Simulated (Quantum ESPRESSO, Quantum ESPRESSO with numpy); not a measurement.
# HfO2: Seebeck coefficient, 900 K against p-type doping, fitted and tested on a withheld row

System: HfO2, 2 Hf and 4 O in the cell, space group P4_2/nmc. Cell as run: a = 3.558, b = 3.558, c = 5.140 Å, angles 90.0, 90.0, 90.0°, 6 atoms. From the study “Carriers in HfO2”.

Method: DFT PBEsol, scalar-relativistic, plane waves, GBRV ultrasoft pseudopotentials (Quantum ESPRESSO 7.5). Settings shared by all rows: cutoff 45 Ry. At 300 K and 1e18 cm⁻³ the electrons give a Lorenz number of 2.17e-8 V²/K², against 1.86e-8 for one parabolic band: non-parabolic or further bands raise it, and so does an edge that the interpolation resolves poorly, so the value is rough. Semilocal functionals usually give gaps that are too small, and light masses that are too light along with them. Spin–orbit coupling is left out, which can shift and split bands of the heavier elements.

Mean of the diagonal.

Computed values, one withheld:

| p-type doping (cm⁻³) | Seebeck coefficient, 900 K (μV/K) |
| --- | --- |
| 1.000e17 | 1118.7 |
| 1.000e18 | 920.3 |
| 3.000e18 | 825.7 |
| 1.000e19 | 721.9 |
| 3.000e19 | ? |
| 1.000e20 | 523.6 |
| 3.000e20 | 429.1 |
| 1.000e21 | 325.8 |

**Question.** Choose a law, fit it, and give the withheld Seebeck coefficient, 900 K (p-type doping = 3.000e19 cm⁻³).

**Law.** For a non-degenerate semiconductor the Seebeck coefficient moves by (k/e) ln 10 = 198 μV/K for each decade of carriers, a straight line in log10 n. Only rows with |S| over 200 μV/K (a picked bound, near the onset of degeneracy) and past any maximum of |S| are used. In symbols, S = c0 + c1 log10 n, with Seebeck coefficient, 900 K in μV/K.

**Fit.** Least squares on 7 rows: the means are 19.1363 for log10 n and 695.014 for the value; the sums about the means are Sxx = 12.325 and Sxy = -2443.6. So c1 = Sxy/Sxx = -198.263 and c0 = 695.014 − c1 × 19.1363 = 4489.04.

| p-type doping (cm⁻³) | log10 n | computed | fit | computed − fit |
| --- | --- | --- | --- | --- |
| 1.000e17 | 17 | 1118.7 | 1118.57 | 0.13 |
| 1.000e18 | 18 | 920.3 | 920.31 | -0.01 |
| 3.000e18 | 18.477 | 825.7 | 825.73 | -0.03 |
| 1.000e19 | 19 | 721.9 | 722.04 | -0.14 |
| 1.000e20 | 20 | 523.6 | 523.78 | -0.18 |
| 3.000e20 | 20.477 | 429.1 | 429.21 | -0.11 |
| 1.000e21 | 21 | 325.8 | 325.52 | 0.28 |

The slope is -198 μV/K a decade, 100 % of the non-degenerate 198.

**Prediction.** At p-type doping = 3.000e19 cm⁻³, log10 n = 19.477, so the law predicts 627.47 μV/K. The computed value is 627.3 μV/K, 0.17 below the prediction (under 0.1 % of it). The row lies between fitted rows, so this is an interpolation. The miss is about equal to the rms residual of the fit, 0.15.

Measured cost of this study's runs, whether or not they are used above (Quantum ESPRESSO's pw.x, PBEsol, HfO2, 6 atoms, cutoff 45 Ry), all on 8 MPI ranks of Arm Neoverse V1, shared host:

| run | k-mesh | dense mesh | runs | wall time |
| --- | --- | --- | --- | --- |
| SCF | 6×6×4 | – | 2 | 7.8 to 12 s each |
| cell relaxation | 6×6×4 | – | 1 | 72 s |
| states at fixed density | 14×14×10 | 14×14×10 | 1 | 20 s |
| bands at fixed density | – | – | 4 | 3.2 to 26 s each |

Each time is that of one step. Some steps read the files of earlier runs, which need not all be listed here.

[Hosts, paths, dates, database ids (printed as entryN), source tags and the programs' standing remarks are cut or masked in the printed files.]
